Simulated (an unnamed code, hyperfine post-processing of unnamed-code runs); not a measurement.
# 17O NMR of paramagnetic FeBiO3

How far does Fe shift the 17O and 209Bi resonances of FeBiO3 at 320 K?

Program: the unnamed code. Level of theory: DFT, PBEsol+U, plane-wave PAW, default files (PAW set soft_2), collinear spin, scalar-relativistic. Results are calculated unless marked as measured.

In doubt: where a d or f shell is part filled, a hybrid can land on a higher state (unnamed code), so the values of those runs are not to be relied on.

## (1) Starting point

The structure is tetragonal, space group P4mm (No. 99). Conventional cell: a = 3.751 Å, b = 3.751 Å, c = 4.880 Å, α = 90.00°, β = 90.00°, γ = 90.00°. Nearest to Bi lie 4 O at 2.30 Å. Nearest to Fe lie 5 O at 1.82 to 2.02 Å. Nearest to O lie 2 Fe at 2.02 Å and 2 Bi at 2.30 Å. O has 1 Fe at 1.82 Å nearest. Farther neighbours and most contacts between anions are not listed.

The cell is a computed entry of the Materials Project; it need not be the form that is stable at ambient conditions. The run's cell holds 10 atoms, a multiple of the primitive cell, so that one ion can be reversed against another. The atoms were relaxed beforehand at this level of theory at fixed cell, with all moments parallel.

## (2) Saturated spin state

With all Fe moments parallel, the spin density at each nucleus is that of the fully magnetised paramagnet. A Hubbard U holds the open shell closer to the ion than the plain functional does, which changes how much spin reaches the ligands.

input.yaml reads:

```yaml
crystal:
  lattice:
    - [7.50283, 0.0, 0.0]
    - [0.0, 3.751415, 0.0]
    - [0.0, 0.0, 4.879828]
  atoms:
    - { symbol: Bi, position: [0.25, 0.5, 0.053885718] }
    - { symbol: Bi, position: [0.75, 0.5, 0.053885718] }
    - { symbol: Fe, position: [0.0, 0.0, 0.4816281057], spin: 5.0 }
    - { symbol: Fe, position: [0.5, 0.0, 0.4816281057], spin: 5.0 }
    - { symbol: O, position: [0.0, 0.5, 0.3259351066] }
    - { symbol: O, position: [0.5, 0.5, 0.3259351066] }
    - { symbol: O, position: [0.25, 0.0, 0.3259262668] }
    - { symbol: O, position: [0.75, 0.0, 0.3259262668] }
    - { symbol: O, position: [0.0, 0.0, 0.8546273028] }
    - { symbol: O, position: [0.5, 0.0, 0.8546273028] }
magnetization:
  spin_polarized: true
kpoints:
  mp_grid: { grid: [3, 6, 4] }
scf:
  lower_state_search: "off"
  occupations: { method: fermi_dirac, width: 0.02 }
hamiltonian:
  xc: pbesol
  hubbard: [{ species: Fe, l: d, u_eff: 4 }]
output:
  efg:
    contact_densities: true
    quadrupole_moments_barn: { Bi: -0.516, O: -0.02558 }
  forces: false
  write_density: true
  write_potential: true
  elf: true
  volumetric_format: npy
```

On the command line:

```bash
$ dft run input.yaml --threads 4 --pin off --max-ram 8192MiB --backend cpu --events-out ev --progress --plain --runs-dir out
```

Numbers of over 12 decimals in the logs are rounded to 6 here.

The program printed:

```text
[a pick of lines, long numbers rounded; other set-up, energy and force rows are left out]
Functional definition: PBEsol
Crystal: 10 atoms, lattice volume = 137.349 Å³
Basis set: ecut = 420 eV, 2681 PW (Γ)
Symmetry: 8 space group operations
Magnetic group: BNS 99.163 (UNI 823), of the structure as read, at distance tolerance 5.2e-5 Å
k-points: 24 of 72 (time reversal used)
Functional: x = pbesol(κ = 0.804, μ = 0.123457), c = pbesol(β = 0.046)
SCF iter   1: F=—  HF=-36740.157337 eV  |F-HF|=—  |Δ(HF+E_count)|=         —  Δρ=7.21e-2 (↑2.70e-2 ↓7.21e-2)  dr2=8.31e0  dr2_m=1.87e0  M=9.995 μB ∫|m|=9.995 μB  β_m=0.30  ethr=3.10e-3  ⟨swp⟩=6.0  Hψ=11228  notcnv=0
preconditioner: auto → Resta (q_TF=auto, 2.579 Å⁻¹)  ε∞=4.3  [insulator: Δε(μ)=0.116 eV  Ē_g=15.854 eV  σ=0.020 eV  W_gap=0.90  n_scr=40 (ndim 8)  ℏωp=28.7 eV  f_vac=0.004  D(μ)=0.24/eV (n_scr^D=0)  ε∞_Penn≈4.3]
SCF iter   2: F=—  HF=-36739.745286 eV  |F-HF|=—  |Δ(HF+E_count)|=   4.12e-1  Δρ=2.53e-2 (↑2.53e-2 ↓2.07e-2)  dr2=1.79e0  dr2_m=2.18e-1  M=10.000 μB ∫|m|=10.000 μB  β_m=0.30  ethr=3.10e-3  ⟨swp⟩=2.8  Hψ=6440  notcnv=0  defer=346
SCF iter   3: F=—  HF=-36739.880393 eV  |F-HF|=—  |Δ(HF+E_count)|=   1.35e-1  Δρ=1.93e-2 (↑1.66e-2 ↓1.93e-2)  dr2=7.40e-1  dr2_m=1.85e-1  M=10.000 μB ∫|m|=10.001 μB  β_m=0.30  ethr=1.82e-3  ⟨swp⟩=2.1  Hψ=3800  notcnv=0  defer=350
SCF iter   4: F=—  HF=-36740.002963 eV  |F-HF|=—  |Δ(HF+E_count)|=   1.23e-1  Δρ=1.03e-2 (↑9.28e-3 ↓1.03e-2)  dr2=1.02e-1  dr2_m=7.54e-2  M=10.000 μB ∫|m|=10.002 μB  β_m=1.00  ethr=7.55e-4  ⟨swp⟩=2.4  Hψ=5358  notcnv=0  defer=349
SCF iter   5: F=—  HF=-36740.129967 eV  |F-HF|=—  |Δ(HF+E_count)|=   1.27e-1  Δρ=2.19e-3 (↑2.12e-3 ↓2.19e-3)  dr2=1.69e-2  dr2_m=1.94e-3  M=10.000 μB ∫|m|=10.009 μB  β_m=0.30  ethr=1.04e-4  ⟨swp⟩=2.2  Hψ=5473  notcnv=0  defer=347
SCF iter   6: F=—  HF=-36740.141590 eV  |F-HF|=—  |Δ(HF+E_count)|=   1.16e-2  Δρ=1.73e-3 (↑1.69e-3 ↓1.73e-3)  dr2=4.32e-3  dr2_m=2.48e-3  M=10.000 μB ∫|m|=10.011 μB  β_m=0.30  ethr=1.72e-5  ⟨swp⟩=2.2  Hψ=3726  notcnv=0  defer=347
SCF iter   7: F=—  HF=-36740.147963 eV  |F-HF|=—  |Δ(HF+E_count)|=   6.37e-3  Δρ=1.69e-3 (↑1.38e-3 ↓1.69e-3)  dr2=2.81e-3  dr2_m=2.30e-3  M=10.000 μB ∫|m|=10.012 μB  β_m=0.65  ethr=4.41e-6  ⟨swp⟩=2.7  Hψ=4714  notcnv=0  defer=347
SCF iter   8: F=—  HF=-36740.157959 eV  |F-HF|=—  |Δ(HF+E_count)|=   1.00e-2  Δρ=8.00e-4 (↑8.00e-4 ↓2.50e-4)  dr2=9.39e-4  dr2_m=1.77e-4  M=10.000 μB ∫|m|=10.016 μB  β_m=0.70  ethr=2.87e-6  ⟨swp⟩=2.5  Hψ=5522  notcnv=0  defer=347
SCF iter   9: F=—  HF=-36740.158224 eV  |F-HF|=—  |Δ(HF+E_count)|=   2.64e-4  Δρ=9.88e-4 (↑1.89e-4 ↓9.88e-4)  dr2=1.87e-3  dr2_m=2.26e-4  M=10.000 μB ∫|m|=10.017 μB  β_m=0.61  ethr=9.58e-7  ⟨swp⟩=2.0  Hψ=5313  notcnv=0  defer=347
SCF iter  10: F=—  HF=-36740.158035 eV  |F-HF|=—  |Δ(HF+E_count)|=   1.88e-4  Δρ=2.15e-4 (↑1.07e-4 ↓2.15e-4)  dr2=1.16e-4  dr2_m=7.27e-6  M=10.000 μB ∫|m|=10.017 μB  β_m=0.62  ethr=9.58e-7  ⟨swp⟩=2.0  Hψ=4268  notcnv=0  defer=347
SCF iter  11: F=—  HF=-36740.158046 eV  |F-HF|=—  |Δ(HF+E_count)|=   1.04e-5  Δρ=9.68e-5 (↑5.46e-5 ↓9.68e-5)  dr2=2.93e-5  dr2_m=2.41e-6  M=10.000 μB ∫|m|=10.017 μB  β_m=0.81  ethr=1.19e-7  ⟨swp⟩=2.1  Hψ=3700  notcnv=0  defer=347
SCF iter  12: F=—  HF=-36740.158052 eV  |F-HF|=—  |Δ(HF+E_count)|=   6.18e-6  Δρ=3.14e-5 (↑2.62e-5 ↓3.14e-5)  dr2=4.39e-6  dr2_m=4.81e-8  M=10.000 μB ∫|m|=10.017 μB  β_m=0.72  ethr=2.99e-8  ⟨swp⟩=2.0  Hψ=4179  notcnv=0  defer=347
SCF iter  13: F=—  HF=-36740.158052 eV  |F-HF|=—  |Δ(HF+E_count)|=   6.24e-7  Δρ=1.77e-5 (↑1.77e-5 ↓1.65e-5)  dr2=1.40e-6  dr2_m=2.82e-8  M=10.000 μB ∫|m|=10.017 μB  β_m=0.61  ethr=4.48e-9  ⟨swp⟩=2.0  Hψ=4168  notcnv=0  defer=347
SCF iter  14: F=—  HF=-36740.158052 eV  |F-HF|=—  |Δ(HF+E_count)|=   7.33e-8  Δρ=5.84e-6 (↑5.43e-6 ↓5.84e-6)  dr2=1.40e-7  dr2_m=9.04e-9  M=10.000 μB ∫|m|=10.017 μB  β_m=0.81  ethr=1.43e-9  ⟨swp⟩=2.0  Hψ=3888  notcnv=0  defer=347
SCF iter  15: F=-36740.158052 eV  HF=-36740.158052 eV  |F-HF|=4.21e-9  |Δ(HF+E_count)|=   1.10e-7  Δρ=2.81e-6 (↑1.30e-6 ↓2.81e-6)  dr2=1.43e-8  dr2_m=3.18e-9  M=10.000 μB ∫|m|=10.017 μB  ethr=1.02e-10  ⟨swp⟩=8.8  Hψ=9974  notcnv=0
SCF 1 converged in 15 iterations: F = -36740.158052 eV  dr2 = 1.43e-8
SCF converged after 15 iterations
Magnetization: 10.0000 μB (54.0000 up, 44.0000 down)
Absolute magnetization: 10.0171 μB (∫|ρ↑−ρ↓|, with the PAW one-centre terms)
Per-site moments (μB) at R_I (Å): [(0.011428, 0.947903), (0.011428, 0.947903), (3.665104, 0.750821), (3.665104, 0.750821), (0.178396, 0.834791), (0.178396, 0.834791), (0.178395, 0.834798), (0.178395, 0.834798), (0.269566, 0.750821), (0.269566, 0.750821)]
Free energy (F): -36740.158052 eV
Fermi energy:    10.318997 eV
--- PAW observables at the nuclei: V_zz in 10²¹ V/m², potentials from the cell's mean, atoms counted from 1 ---
  atom   1  Bi V_zz =   -18.142512   η = 0.0003   by run symmetry: allowed   C_q = +226.3609 MHz
            electrostatic potential = -17829.404771 V   contact ρ = 17884253.847270 e/Å³   contact ρ_s (e/Å³): all electrons +1.345193, valence +1.340332
  atom   2  Bi V_zz =   -18.142512   η = 0.0003   by run symmetry: allowed   C_q = +226.3609 MHz
            electrostatic potential = -17829.404771 V   contact ρ = 17884253.847270 e/Å³   contact ρ_s (e/Å³): all electrons +1.345193, valence +1.340332
  atom   3  Fe V_zz =    -5.940431   η = 0.0002   by run symmetry: allowed
            electrostatic potential = -3204.104557 V   contact ρ = 100345.981488 e/Å³   contact ρ_s (e/Å³): all electrons -3.212531, valence +7.070385
  atom   4  Fe V_zz =    -5.940431   η = 0.0002   by run symmetry: allowed
            electrostatic potential = -3204.104557 V   contact ρ = 100345.981488 e/Å³   contact ρ_s (e/Å³): all electrons -3.212531, valence +7.070385
  atom   5  O  V_zz =    -1.116802   η = 0.7069   by run symmetry: allowed   C_q = +0.6908 MHz
            electrostatic potential = -625.833776 V   contact ρ = 2144.718088 e/Å³   contact ρ_s (e/Å³): all electrons +1.214220, valence +1.504330
  atom   6  O  V_zz =    -1.116802   η = 0.7069   by run symmetry: allowed   C_q = +0.6908 MHz
            electrostatic potential = -625.833776 V   contact ρ = 2144.718088 e/Å³   contact ρ_s (e/Å³): all electrons +1.214220, valence +1.504330
  atom   7  O  V_zz =    -1.117003   η = 0.7072   by run symmetry: allowed   C_q = +0.6909 MHz
            electrostatic potential = -625.833759 V   contact ρ = 2144.718129 e/Å³   contact ρ_s (e/Å³): all electrons +1.214193, valence +1.504301
  atom   8  O  V_zz =    -1.117003   η = 0.7072   by run symmetry: allowed   C_q = +0.6909 MHz
            electrostatic potential = -625.833759 V   contact ρ = 2144.718129 e/Å³   contact ρ_s (e/Å³): all electrons +1.214193, valence +1.504301
  atom   9  O  V_zz =    -0.156429   η = 0.0003   by run symmetry: allowed   C_q = +0.0968 MHz
            electrostatic potential = -626.428339 V   contact ρ = 2145.593966 e/Å³   contact ρ_s (e/Å³): all electrons +0.466221, valence +0.975429
  atom  10  O  V_zz =    -0.156429   η = 0.0003   by run symmetry: allowed   C_q = +0.0968 MHz
            electrostatic potential = -626.428339 V   contact ρ = 2145.593966 e/Å³   contact ρ_s (e/Å³): all electrons +0.466221, valence +0.975429
--- Band table (eV; the first three rows and the last of 48) ---
  k-point 0 ↑: bands = ["-81.0151", "-81.0151", "-47.1868", "-47.1845", "-47.1844", "-47.1843", "-46.9904", "-46.9903", "-12.8194", "-12.7977", "-12.7296", "-12.6702", "-12.6538", "-12.6538", "-12.6498", "-12.6301", "-12.6127", "-12.5880", "-9.5674", "-8.3957", "-8.2527", "-7.3692", "-7.1229", "-6.9950", "-0.0625", "0.4426", "2.4273", "2.4274", "2.4557", "2.6121", "2.9055", "3.2350", "3.3128", "3.3520", "3.3693", "3. [...]
  k-point 1 ↑: bands = ["-81.0151", "-81.0151", "-47.1868", "-47.1845", "-47.1844", "-47.1843", "-46.9904", "-46.9903", "-12.8186", "-12.8013", "-12.7295", "-12.6684", "-12.6542", "-12.6542", "-12.6504", "-12.6280", "-12.6127", "-12.5879", "-9.5247", "-8.3914", "-8.2046", "-7.3703", "-7.1554", "-7.0133", "-0.1164", "0.1922", "2.3591", "2.3592", "2.3592", "2.5840", "2.9195", "3.0676", "3.3517", "3.3693", "3.4129", "3. [...]
  k-point 2 ↑: bands = ["-81.0151", "-81.0151", "-47.1868", "-47.1845", "-47.1844", "-47.1843", "-46.9905", "-46.9903", "-12.8177", "-12.8049", "-12.7294", "-12.6666", "-12.6546", "-12.6546", "-12.6510", "-12.6260", "-12.6128", "-12.5879", "-9.4802", "-8.3866", "-8.1540", "-7.3714", "-7.1899", "-7.0339", "-0.1697", "-0.0123", "2.2165", "2.2973", "2.2973", "2.5569", "2.9045", "2.9335", "3.3515", "3.4298", "3.4821", "3 [...]
  k-point 23 ↓: bands = ["-76.2042", "-76.2042", "-42.4434", "-42.4433", "-42.4424", "-42.4406", "-42.3735", "-42.3734", "-12.7811", "-12.7753", "-12.7508", "-12.7154", "-12.6463", "-12.6342", "-12.6204", "-12.6137", "-12.6099", "-12.5946", "-7.9194", "-7.6995", "-7.6910", "-7.6118", "-6.4229", "-6.3690", "-0.4935", "-0.1627", "3.9566", "4.4021", "4.4577", "4.6113", "4.9618", "5.1396", "6.5119", "6.5283", "6.8148", " [...]
Occupation matrices written to <dir>
```

It took 37 s on 4 threads of Arm Neoverse N1, shared host; peak memory 0.75 GiB; 2.3 min of CPU time.

The cell holds 10.00 μB on 2 Fe, so S = 2.50. The contact field is B = (2μ₀/3) μB ρ_s, 7.769 T for 1 e/Å³, and A_iso = γB/(2πS) sums over all ions. The valence part leaves out the polarisation of the shells that the files keep in the core (H has none; for Li and Na most or all inner electrons count as valence):

```csv
site,atom,atoms in cell,links to Fe,field (T),valence part (T),A_iso (MHz)
O(1),5,4,bonded to 2 Fe at 2.02 Å,9.43,11.7,-21.8
O(2),9,2,bonded to 1 Fe at 1.82 Å,3.62,7.58,-8.37
Bi,1,2,8 Fe through links of 103 to 110° (12),10.5,10.4,29.1
```

Spin density in the ac plane at fractional y = 0.000, with atoms of Fe and O within 0.2 Å of it.

Values in units of 1e0 e/Å³, 7 rows by 16 columns, each cell a mean:
```
0.3 0.1 0.0 0.0 0.0 0.0 0.0 0.2 0.3 0.1 0.0 0.0 0.0 0.0 0.0 0.2
0.2 0.1 0.0 0.0 0.0 0.0 0.0 0.1 0.2 0.1 0.0 0.0 0.0 0.0 0.0 0.1
1.0 0.3 0.0 0.0 0.0 0.0 0.1 0.7 1.0 0.3 0.0 0.0 0.0 0.0 0.1 0.7
6.5 1.3 0.1 0.0 0.0 0.0 0.4 4.0 6.5 1.3 0.1 0.0 0.0 0.0 0.4 4.0
0.9 0.3 0.0 0.2 0.3 0.1 0.1 0.6 0.9 0.3 0.0 0.2 0.3 0.1 0.1 0.6
0.0 0.0 0.0 0.0 0.1 0.0 0.0 0.0 0.0 0.0 0.0 0.0 0.1 0.0 0.0 0.0
0.0 0.0 0.0 0.0 0.0 0.0 0.0 0.0 0.0 0.0 0.0 0.0 0.0 0.0 0.0 0.0
```
Columns run along a (7.5 Å), rows up along c (4.9 Å). Atoms in or near the plane, at fractional coordinates: Fe at (0.00, 0.48), Fe at (0.50, 0.48), O at (0.25, 0.33), O at (0.75, 0.33), O at (0.00, 0.85), O at (0.50, 0.85).

## (3) Reversing single moments

Above the ordering point the moments are not free: their couplings set the Weiss constant, which scales every shift. Reversing one ion measures these couplings, and shows at once how much of each shift that ion sends.

input.yaml, the sections that differ from step 2:

```yaml
crystal:
  lattice:
    - [7.50283, 0.0, 0.0]
    - [0.0, 3.751415, 0.0]
    - [0.0, 0.0, 4.879828]
  atoms:
    - { symbol: Bi, position: [0.25, 0.5, 0.053885718] }
    - { symbol: Bi, position: [0.75, 0.5, 0.053885718] }
    - { symbol: Fe, position: [0.0, 0.0, 0.4816281057], spin: -3.7 }
    - { symbol: Fe, position: [0.5, 0.0, 0.4816281057], spin: 3.7 }
    - { symbol: O, position: [0.0, 0.5, 0.3259351066] }
    - { symbol: O, position: [0.5, 0.5, 0.3259351066] }
    - { symbol: O, position: [0.25, 0.0, 0.3259262668] }
    - { symbol: O, position: [0.75, 0.0, 0.3259262668] }
    - { symbol: O, position: [0.0, 0.0, 0.8546273028] }
    - { symbol: O, position: [0.5, 0.0, 0.8546273028] }
output:
  efg:
    contact_densities: true
    quadrupole_moments_barn: { Bi: -0.516, O: -0.02558 }
  forces: false
# magnetization, kpoints, scf, hamiltonian: as in step 2
```

The program printed:

```text
[a pick of lines, long numbers rounded; other set-up, energy and force rows are left out]
[...]
atom   1  Bi V_zz =   -17.329817   η = 0.0136   by run symmetry: allowed   C_q = +216.2211 MHz
[...]
atom   2  Bi V_zz =   -17.329817   η = 0.0136   by run symmetry: allowed   C_q = +216.2211 MHz
[...]
atom   3  Fe V_zz =    -6.056457   η = 0.0542   by run symmetry: allowed
[...]
atom   4  Fe V_zz =    -6.056457   η = 0.0542   by run symmetry: allowed
[...]
atom   5  O  V_zz =    +0.832794   η = 0.7491   by run symmetry: allowed   C_q = -0.5151 MHz
[...]
atom   6  O  V_zz =    +0.832794   η = 0.7491   by run symmetry: allowed   C_q = -0.5151 MHz
[...]
atom   7  O  V_zz =    +0.317041   η = 0.6239   by run symmetry: allowed   C_q = -0.1961 MHz
[...]
atom   8  O  V_zz =    +0.317041   η = 0.6239   by run symmetry: allowed   C_q = -0.1961 MHz
[...]
atom   9  O  V_zz =    -0.277117   η = 0.7823   by run symmetry: allowed   C_q = +0.1714 MHz
[...]
atom  10  O  V_zz =    -0.277117   η = 0.7823   by run symmetry: allowed   C_q = +0.1714 MHz
[...]
Occupation matrices written to <dir>
```

Elapsed: 19 s, on 4 threads; peak memory 0.72 GiB; 68 s of CPU time.

The parallel state has -36740.1581 eV at zero smearing. Each flip reverses one ion with all its periodic images. It gives an energy and, by half the change of the contact field, the share of that set of ions in each shift at 320 K (ppm; atoms of one site can get unlike shares):

```csv
atom reversed,energy (eV),change (meV),O(1),O(2),Bi
Fe3,-36740.3369,-178.8,2590 / 23100 / 43600,3070 / 14700,25600
```

In mean-field theory Θ = ΔE (S + 1) / (6 S k_B): Θ = -484 K. Couplings between an ion and its own images are missing, and in this cell images lie no farther than 1.2 times the shortest distance between magnetic ions, so couplings that may matter are lost and this Θ is not relied on. Θ = 0 is used for the shifts.

## (4) The ladder of functionals

Spin transfer to the ligands hangs on how far the functional delocalises the open shell, so other levels show how much the fields depend on it.

Contact fields (T) with all moments parallel; times on 4 threads of Arm Neoverse N1, shared host. B3LYP ran on a 2×4×3 mesh, against 3×6×4 for the first row.

```csv
level,moment (μB),time,O(1),O(2),Bi
PBEsol +U Fe 4 eV,10.00,37 s,9.43,3.62,10.5
PBEsol +U Fe 3 eV,10.00,30 s,9.78,3.77,12.9
PBEsol +U Fe 2 eV,10.00,34 s,10.1,3.92,15.6
B3LYP (in doubt),10.00,2.1 min,10.8,5.53,0.657
```

## (5) Shifts at temperature

The shift is δ = B · g μB (S + 1) / (3 k_B (T − Θ)) with g = 2; at 320 K and Θ = 0 K one tesla gives 4898 ppm. The anisotropy is a sum over point dipoles on the Fe ions, scaled alike; on atoms bound to Fe, spin in their own p shell adds an anisotropy that this leaves out.

```csv
site,nucleus,δ_iso (ppm),with the calculated Θ,reduced anisotropy (ppm),asymmetry
O(1),17O,46200,18400,8090,0.18
O(2),17O,17700,7060,8500,0.00
Bi,209Bi,51200,20400,907,0.00
```

The reduced anisotropy is δ_zz − δ_iso, with zz the principal value farthest from δ_iso. The Weiss constant adds its own doubt: exchange couplings from semilocal functionals with a U can miss even their sign, and a Θ lower by 100 K would lower every shift by 24 %.

## (6) Outcome

```json
{
 "spin of Fe": "2.50",
 "Weiss constant, mean field (rough, not used)": "-484 K",
 "17O contact shift at 320 K, Θ = 0 K": "46200, 17700 ppm",
 "209Bi contact shift at 320 K, Θ = 0 K": "51200 ppm"
}
```

**Reading.** At 320 K the Fe moments shift 17O on O(1) by 46200 ppm, 17O on O(2) by 17700 ppm and 209Bi on Bi by 51200 ppm, scaled with a pure Curie law. No measured Weiss constant is at hand, and the one from single flips is too rough to scale with, so the shifts are given for a pure Curie law; the couplings found are strong, so their size is uncertain by a factor of two or more. The flip reverses only 2 of the 4 nearest couplings; if all are alike and farther ones are small, Θ would be near -968 K, and at 320 K every shift would be 0.25 times the value at Θ = 0. The calculated Θ of -484 K would multiply them by 0.40. Over the levels shown that keep the moment and carry no mark, the field at O(1) runs from 9.43 T (PBEsol +U Fe 4 eV) to 10.1 T (PBEsol +U Fe 2 eV). 2 further runs of this session (trial settings, or flips that did not finish) are not shown. All this holds only well above the ordering temperature and the strongest exchange, neither of which is computed. The orbital (chemical) shift and the pseudocontact shift from g anisotropy are not included. Couplings this strong may order the moments above this temperature, where no paramagnetic shift is seen. For anions bound to the magnetic ion the point-dipole anisotropy lacks the spin in their own p orbitals, and their lines are broad and relax fast. On O(2) total and valence fields differ by over a quarter of the total (by up to 1.1 times the total); that core part hangs on the functional and on the program's treatment of the cores, and where it exceeds the total neither size nor sign of the shift is settled. The dipole sum is for a spherical crystallite; bulk susceptibility, which broadens real lines, and quadrupolar couplings are left out.

[Logs are printed without paths, hosts, clocks, repeated set-up lines and the standing remarks that a program may print on its own settings, such as how far it seeks lower states.]

[Hosts, paths, dates, database ids (printed as entryN), source tags and the programs' standing remarks are cut or masked in the printed files.]
